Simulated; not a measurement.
# ZnO (P6_3mc): Bi_Zn, q = 0, part 2 of 2

How does the lattice of ZnO (P6_3mc) respond to Bi_Zn at charge 0, and which states lie at the filling edge? The model is a cell of 72 host atoms with 1 Zn taken out and 1 Bi put in.

Plane-wave PAW DFT, r2SCAN; relaxation and single points of a defect supercell.

So far: The starting structure; Relaxing the atoms, r2SCAN.

### 3. Single point

Level of this step: plane-wave PAW DFT, r2SCAN; single point of a neutral defect supercell on the structure relaxed with r2SCAN; PAW set soft_1.

Defect states can disperse in a cell of this size, so the energy is taken again at a 2×2×2 shifted mesh, on the relaxed structure. This run also reports how far each state near the gap is spread, and the spin density at the nuclei.

The sampling is now a 2×2×2 shifted mesh.

The input, q0_M1.point/input.yaml:

```yaml
crystal:
  checkpoint: "../q0_M1.relax.run"
  host: checkpoint
basis:
  ecutwfc: 500
  xc_grid: 2
hamiltonian:
  xc: r2scan
  pseudopotentials: { kind: paw, paw: { folder: soft_1 } }
kpoints:
  mp_grid: { grid: [2, 2, 2], shift: [0.5, 0.5, 0.5] }
magnetization:
  spin_polarized: true
  initial_magnetization: 1
  spin_locking: { lock_magnetization: hard }
scf:
  occupations: { method: fermi_dirac, width: 0.01 }
  max_iter: 60
output:
  forces: true
  eigenvalues: true
  charged_corrections:
    epsilon: [5.3, 5.3, 5.34]
    static_epsilon: [10.07, 10.07, 10.93]
    defect_position: [0.444444, 0.555556, 0.500209]
  eigenstates: { localisation: true }
  populations: true
  efg: {}
  band_densities: [{ bands: [v1, v1] }, { bands: [c1, c1] }]
  write_density: true
  write_potential: true
  volumetric_format: npy
  elf: true
checkpoint:
  read: "../q0_M1.relax.run"
  write: "../q0_M1.point.run"
  compress: false
  write_wavefunctions: false
  write_every: 100000
```

The run is started by

```bash
> dft run input.yaml --threads 4 --pin off --max-ram 15073MiB --backend cpu --events-out ev --progress --plain --runs-dir out
```

Numbers of over 12 decimals in the logs are rounded to 6 here.

Output:

```text
[...]
crystal.checkpoint: the structure is that of <dir>, a `relax` run, at its step 7: its result, under r2scan at a charge of 0 e; 72 atoms read, 0 with a starting moment; crystal.structure_sha256 for this input is
Bi: output.efg is read without spin–orbit coupling, which moves field gradients at and beside such atoms by some per cent and up to a factor of two; PAW files take it under magnetization.noncollinear and magnetization.spin_orbit
[...]
Crystal: 72 atoms, lattice volume = 850.248 Å³
Basis set: ecut = 500 eV, 21561 PW (Γ), exchange–correlation on 144×144×160 points (8 copies of the dense FFT grid, shifted against one another)
Bands: 398, of which v1, the nominal top of the filled ones, is band 326 counted from 1 (325 counted from 0)
Symmetry: 1 space group operations
[...]
k-points: 4 of 8 (time reversal used)
[...]
Stability of the state it starts from, as read at its close in the collinear treatment: not read, because the mixer in use, unlike msr1, does not test its closes by its own steps (another_mixer); its run was given moments
Starting moments: Σ|m| = 1 μB on 72 of 72 sites; this step starts from the density that it was given
[...]
SCF iter  12: F=-149301.855839 eV  HF=-149301.855839 eV  |F-HF|=2.15e-9  |Δ(HF+E_count)|=   8.27e-9  Δρ=6.40e-7 (↑6.40e-7 ↓6.29e-7)  dr2=8.93e-9  dr2_τ=6.95e-11  dr2_m=7.87e-11  M=1.000 μB ∫|m|=1.031 μB  ethr=3.31e-12  ⟨swp⟩=6.9  Hψ=15919  notcnv=0
SCF 1 converged in 12 iterations: F = -149301.855839 eV  dr2 = 8.93e-9
[...]
this state was not tested for a lower state beside it, because the mixer in use, unlike msr1, does not test its closes by its own steps (another_mixer; see scf.mixing.algorithm and scf.lower_state_search)
SCF converged after 12 iterations
Magnetization: 1.0000 μB (326.0000 up, 325.0000 down)
Absolute magnetization: 1.0435 μB (∫|ρ↑−ρ↓|, with the PAW one-centre terms)
[...]
Per-site moments (μB) at R_I (Å): [(0.00201832, 0.808978), (0.00184156, 0.808606), (0.00964097, 0.807639), [... 69 left out ...]
Free energy (F): -149301.855839 eV
[...]
Internal energy: -149301.855839 eV  (E = F + TS)
E sigma→0 (E₀):  -149301.855839 eV
Fermi energy:    9.644466 (↑ 10.160943, ↓ 8.360335) eV
[...]
--- Forces (eV/Å), atoms counted from 1 ---
  atom   1  Zn     0.00985339    -0.00206552    -0.02761967
  atom   2  Zn     0.02012510     0.00526076    -0.00545797
  [... 3 atoms left out ...]
  atom   6  Zn    -0.00976321    -0.04757345     0.01995640
  [... 4 atoms left out ...]
  atom  11  O      0.12847674    -0.03009150     0.05434830
  [... 2 atoms left out ...]
  atom  14  Zn    -0.01435703     0.02346592     0.02957066
  [... 20 atoms left out ...]
  atom  35  O     -0.07432148     0.01986954     0.03922997
  atom  36  O     -0.00021294    -0.00736078     0.03993082
  [... 1 atom left out ...]
  atom  38  Bi    -0.13001403     0.02244779    -0.08100886
  [... 1 atom left out ...]
  atom  40  O      0.05076815     0.01964158    -0.09674407
  [... 2 atoms left out ...]
  atom  43  O      0.06317917    -0.05282210     0.10347859
  [... 2 atoms left out ...]
  atom  46  Zn    -0.02262147     0.01012299     0.00882536
  [... 23 atoms left out ...]
  atom  70  Zn     0.02958537     0.03250888    -0.01093732
  [... 2 atoms left out ...]
  max |Σ_I F_I| component: 2.54e-2 eV/Å
--- PAW observables at the nuclei: V_zz in 10²¹ V/m², potentials from the cell's mean, atoms counted from 1 ---
  [... 10 lines on atoms farther from the defect left out ...]
  atom   6  Zn V_zz =    +2.137507   η = 0.7387   by run symmetry: allowed
            electrostatic potential = -3946.049921 V   contact ρ = 169866.811629 e/Å³   contact ρ_s (e/Å³): all electrons +0.832180, valence +0.835178
  [... 8 lines on atoms farther from the defect left out ...]
  atom  11  O  V_zz =    -0.454975   η = 0.1768   by run symmetry: allowed
[...]
atom  14  Zn V_zz =    +2.278320   η = 0.7668   by run symmetry: allowed
[...]
atom  35  O  V_zz =    -0.943594   η = 0.2904   by run symmetry: allowed
[...]
atom  36  O  V_zz =    -0.935479   η = 0.3233   by run symmetry: allowed
[...]
atom  38  Bi V_zz =    +4.287944   η = 0.7868   by run symmetry: allowed
[...]
atom  40  O  V_zz =    -2.435140   η = 0.1771   by run symmetry: allowed
[...]
atom  43  O  V_zz =    -0.297348   η = 0.9193   by run symmetry: allowed
[...]
atom  46  Zn V_zz =    +2.287611   η = 0.7890   by run symmetry: allowed
[...]
atom  70  Zn V_zz =    +2.200481   η = 0.7352   by run symmetry: allowed
[...]
--- Band table (eV; the first three rows and the last of 8) ---
[...]
[... further k-points left out ...]
--- Löwdin populations: 72 sites ---
  site symbol       q [e]    m [muB]
     0     Zn     10.5294     0.0164
     1     Zn     10.5308     0.0158
  [... 3 atoms left out ...]
     5     Zn     10.5342     0.0186
  [... 4 atoms left out ...]
    10      O      7.1474     0.0172
  [... 2 atoms left out ...]
    13     Zn     10.5267     0.0129
  [... 20 atoms left out ...]
    34      O      7.1559     0.0195
    35      O      7.3126     0.0094
  [... 1 atom left out ...]
    37     Bi     13.6811     0.0537
  [... 1 atom left out ...]
    39      O      7.1811     0.0198
  [... 2 atoms left out ...]
    42      O      7.1481     0.0173
  [... 2 atoms left out ...]
    45     Zn     10.5268     0.0128
  [... 23 atoms left out ...]
    69     Zn     10.5343     0.0187
  [... 2 atoms left out ...]
  spilling = 0.009098 (of n_electrons = 651.000000)
--- Band densities, each state counted as filled ---
  window                                       electrons  max residual (eV)  cut levels
  bands: [v1, v1]                    1.000000 + 1.000000             1.9e-4           0
  bands: [c1, c1]                    1.000000 + 1.000000             1.9e-4           0
```

Wall time 11 min (4 threads of Arm Neoverse V1, shared host); peak memory 8.4 GiB; 44 min of CPU time.

Under r2SCAN at a 2×2×2 shifted mesh the largest force component on this structure is 0.13 eV/Å, so it isn't at rest in these settings.

From eigenstates.tsv, first k-point; energies on the run's zero. The participation number counts the atoms that a state is spread over, of 72; bands count from 0.

```csv
spin,band,energy (eV),occupation,participation,largest share on,share
down,319,6.844,1.00,48.1,O63,0.04
down,320,6.858,1.00,53.7,O15,0.04
down,321,6.863,1.00,53.3,O44,0.04
down,322,6.989,1.00,57.0,O56,0.03
down,323,7.079,1.00,51.7,O55,0.03
down,324,7.273,1.00,9.5,O40,0.18
down,325,9.891,0.00,63.6,Bi38,0.04
down,326,10.555,0.00,39.0,Bi38,0.09
down,327,10.625,0.00,34.8,Bi38,0.11
down,328,11.146,0.00,35.1,Bi38,0.11
down,329,11.207,0.00,31.4,Bi38,0.12
up,320,6.842,1.00,53.9,O15,0.03
up,321,6.846,1.00,53.4,O44,0.04
up,322,6.972,1.00,57.0,O56,0.03
up,323,7.063,1.00,51.6,O55,0.03
up,324,7.234,1.00,9.6,O40,0.18
up,325,9.841,1.00,62.4,Bi38,0.05
up,326,10.517,0.00,39.2,Bi38,0.09
up,327,10.577,0.00,34.0,Bi38,0.11
up,328,11.098,0.00,31.3,Bi38,0.13
up,329,11.166,0.00,36.6,Bi38,0.11
up,330,11.301,0.00,24.9,Bi38,0.16
```

Löwdin populations of the atoms near the centre, and their excess over far atoms of the same element, which can also hold differences between inequivalent host sites (the log counts sites from 0):

```csv
atom,distance from the centre (Å),electrons,excess
Bi38,0.10,13.681,-
O11,2.13,7.147,-0.173
O43,2.15,7.148,-0.172
O35,2.24,7.156,-0.165
O40,2.35,7.181,-0.139
O36,3.19,7.313,-0.008
Zn6,3.28,10.534,0.003
Zn70,3.28,10.534,0.003
```

The atoms' spheres hold 0.43 of the 1 μB, none over 0.02 μB.

Isotropic hyperfine couplings from the contact spin densities (Fermi contact term with core polarisation, no dipolar part), the largest:

```csv
atom,isotope,distance from the centre (Å),contact spin density (e/Å³),A (MHz)
Bi38,209Bi,0.10,8.57,928.2
O72,17O,3.77,0.578,-51.9
O8,17O,3.77,0.564,-50.7
O24,17O,5.93,0.557,-50.0
O67,17O,3.77,0.548,-49.3
O3,17O,3.78,0.546,-49.0
O55,17O,6.72,0.505,-45.3
O56,17O,5.93,0.504,-45.3
O51,17O,4.98,0.472,-42.4
O71,17O,5.90,0.463,-41.6
```

Spin density in the ac plane at fractional y = 0.556, through the centre, with atoms of Zn and O and Bi within 0.45 Å of it.

Values in units of 1e-2 e/Å³, 13 rows by 16 columns, each cell a mean:
```
 0.1  0.0  0.0  0.0  0.0  0.0  0.1  0.0  0.1  0.0  0.0  0.1  0.0  0.1  0.0  0.0
 0.1  0.1  0.1  0.1  0.0  0.0  0.0  0.0  0.0  0.0  0.1  0.1  0.1  0.1  0.1  0.0
 0.1  0.0  0.0  0.1  0.1  0.0  0.3  0.6  0.0  0.1  0.1  0.1  0.0  0.1  0.2  0.2
 0.0  0.9  0.5  0.0  0.1  0.0  1.2  2.4  0.3  0.1  0.1  0.1  1.1  0.3  0.1  0.2
 0.0  0.6  0.3  0.0  0.1  0.0  0.1  0.1  0.0  0.1  0.1  0.0  0.7  0.2  0.1  0.1
 0.1  0.0  0.1  0.1  0.1  0.1  0.1  0.1  0.2  0.2  0.1  0.1  0.0  0.1  0.2  0.1
 0.1 -0.1  0.0  0.1  0.0  0.1  0.2  0.1  0.2  0.1  0.0  0.0 -0.1  0.0  0.1  0.0
 0.0  0.1  0.1  0.0  0.0  0.0  0.1  0.1  0.1  0.0  0.0  0.0  0.1  0.1  0.0  0.0
 0.1  0.1  0.1  0.1  0.1  0.1  0.0  0.0  0.0  0.1  0.0  0.0  0.1  0.1  0.1  0.1
 0.0  0.2  0.1  0.1  0.1  0.1  0.0  0.0  0.0  0.1  0.1  0.0  0.1  0.1  0.1  0.2
 0.0  1.1  0.7  0.0  0.1  0.0  0.6  1.3  0.2  0.1  0.1  0.1  1.2  0.5  0.0  0.1
 0.0  0.1  0.1  0.1  0.1  0.1  0.0  0.1  0.0  0.1  0.1  0.0  0.1  0.0  0.1  0.1
 0.1  0.0  0.0  0.1  0.1  0.1  0.0  0.0  0.1  0.1  0.1  0.1 -0.1  0.1  0.1  0.1
```
Columns run along a (9.7 Å), rows up along c (10.4 Å). Atoms in or near the plane, at fractional coordinates: Zn at (0.11, 0.00), O at (0.11, 0.19), Zn at (0.11, 0.50), O at (0.11, 0.69), Zn at (0.44, 0.00), O at (0.45, 0.19), Bi at (0.45, 0.51), O at (0.44, 0.73), Zn at (0.78, 0.00), O at (0.78, 0.19), Zn at (0.79, 0.50), O at (0.77, 0.69).

Valence density in the ac plane at fractional y = 0.556, through the centre, with atoms of Zn and O and Bi within 0.45 Å of it. It is the smooth field of the valence electrons, not physical close to the nuclei.

Ten steps, logarithmic in the rise over the least value, from '_' (0 e/Å³) to '@' (30 e/Å³), each cell a mean:
```
..--##%%++::........--##%%++::........--##%%**::......
....::--::............::--::............::--::........
______________________________________________________
______________________________________________________
____________________..::::....________________________
....::--::..........--++++==::..........::--::........
..--++**==::..____..==****++::..__....--++**==::......
..--****++::______..::==++--..______..==****++::..____
__::====--..________..::::..________..::====--..______
__..::::..__________..::--::..________..::::..________
__::++++--..______..--++**++--..______..==++==..______
..++@@@@**::______::==**##**==::____..--##@@##--..____
..==##%%++..........==++**++--........::**%%**::......
....::--............::--==--::..........::--::........
________________________..____________________________
______________________________________________________
______________________________________________________
....::--::............----::..__........::--::........
..--++**==::........--++**++::........--++**==::......
..==****++::..____..--****++::..____..--****++--..____
..::====--..________::--==--..________::====--..______
__..::::..__________..::::..__________..::::..________
__::++++--..________::==++--..________::==++--..______
..==@@@@**::..____..==%%@@##::..____..--%%@@##--..____
```
Columns run along a (9.7 Å), rows up along c (10.4 Å). Atoms in or near the plane, at fractional coordinates: Zn at (0.11, 0.00), O at (0.11, 0.19), Zn at (0.11, 0.50), O at (0.11, 0.69), Zn at (0.44, 0.00), O at (0.45, 0.19), Bi at (0.45, 0.51), O at (0.44, 0.73), Zn at (0.78, 0.00), O at (0.78, 0.19), Zn at (0.79, 0.50), O at (0.77, 0.69).

Electrostatic potential energy in the ac plane at fractional y = 0.556, through the centre, with atoms of Zn and O and Bi within 0.45 Å of it. With pseudopotentials it is smooth inside the atoms' cores, unlike the true potential.

Values in eV, 13 rows by 16 columns, each cell a mean:
```
 -1 -31 -26   5  11   7 -21 -33  -6  10  10  -8 -34 -20   8  10
 11   9   9  11  11  11  10   9  11  11  11  10   8  10  11  11
 10  11  11   9   6   9   5   0   9   7   6  10  11  11   8   6
  7 -20 -18   7   6   8 -18 -32   0   7   7  -1 -25  -6   7   4
  9 -14 -11  10  11  10   3  -2   7  10  11   2 -18  -2  11  10
  3 -19 -14   7  10   2 -23 -35 -17   5   9   1 -20 -11   8  10
-10 -47 -40   1   9  -3 -38 -48 -31   3   9 -15 -48 -37   4  10
  7  -6  -2   9  11   7  -6 -14  -2   9  11   6  -7  -1  10  11
 11  11  11  11  10  10  10  10  10  10  10  11  11  11  10  10
  9   0   2   8   3   8   3  -4   8   6   6   8  -1   5   6   3
  5 -29 -24   8   7   9 -15 -31   0   8   8  -2 -32 -14   9   8
 10  -2   1  10  11  11   4  -2   9  11  11   8  -4   4  11  11
 -6 -42 -36   2  11   5 -31 -44 -12  10  10 -14 -44 -29   6  10
```
Columns run along a (9.7 Å; values clipped at the 3rd and 97th percentile), rows up along c (10.4 Å). Atoms in or near the plane, at fractional coordinates: Zn at (0.11, 0.00), O at (0.11, 0.19), Zn at (0.11, 0.50), O at (0.11, 0.69), Zn at (0.44, 0.00), O at (0.45, 0.19), Bi at (0.45, 0.51), O at (0.44, 0.73), Zn at (0.78, 0.00), O at (0.78, 0.19), Zn at (0.79, 0.50), O at (0.77, 0.69).

### 4. Results

- charge: 0
- total moment: 1.00 μB, locked in the input
- energy gained in the first finished relaxation of this state as set up: 3.39 eV, from the randomly displaced start
- largest displacement from the ideal sites: 0.37 Å
- neighbours of Bi38: O 2.20, O 2.20, O 2.21, O 2.27, Zn 3.25, Zn 3.26, Zn 3.27, O 3.27, Zn 3.28, Zn 3.30, Zn 3.30 Å
- move of Bi38 off its site: 0.10 Å
- states at the filling edge: highest filled above lowest empty

What this shows: At charge 0 the cell relaxes by 3.39 eV from its start (a figure that depends in part on that start) in its first finished relaxation; after the last one (r2SCAN) atoms stand up to 0.37 Å from the ideal sites. The energy fell by 3.387 eV from the randomly displaced start; against the sites as typed, O40 ends farthest off, by 0.37 Å, once the mean shift is taken out. Under r2SCAN at a 2×2×2 shifted mesh, the highest filled level lies above the lowest empty one, over k-points or spin channels, under a smearing of 0.01 eV. Under r2SCAN the spin or a carrier reads as spread out; as far as it is, those hyperfine couplings shrink as the cell grows and aren't those of a centre alone. Keep in mind: r2SCAN makes the gap too small and tends to spread out bound carriers; spin–orbit coupling, which can matter with heavy atoms, is left out; force components of up to 0.13 eV/Å remain in a run at the final settings.

[Logs are printed without paths, hosts, clocks, repeated set-up lines and the standing remarks that a program may print on its own settings, such as how far it seeks lower states.]

[Hosts, paths, dates, database ids (printed as entryN), source tags and the programs' standing remarks are cut or masked in the printed files.]

[A defect's name tells the site on which it was built; relaxed atoms can leave that site.]

[For some hosts the program warned that the k-mesh of the response run may be too coarse for force constants and the static dielectric constant; such warnings are not shown here.]
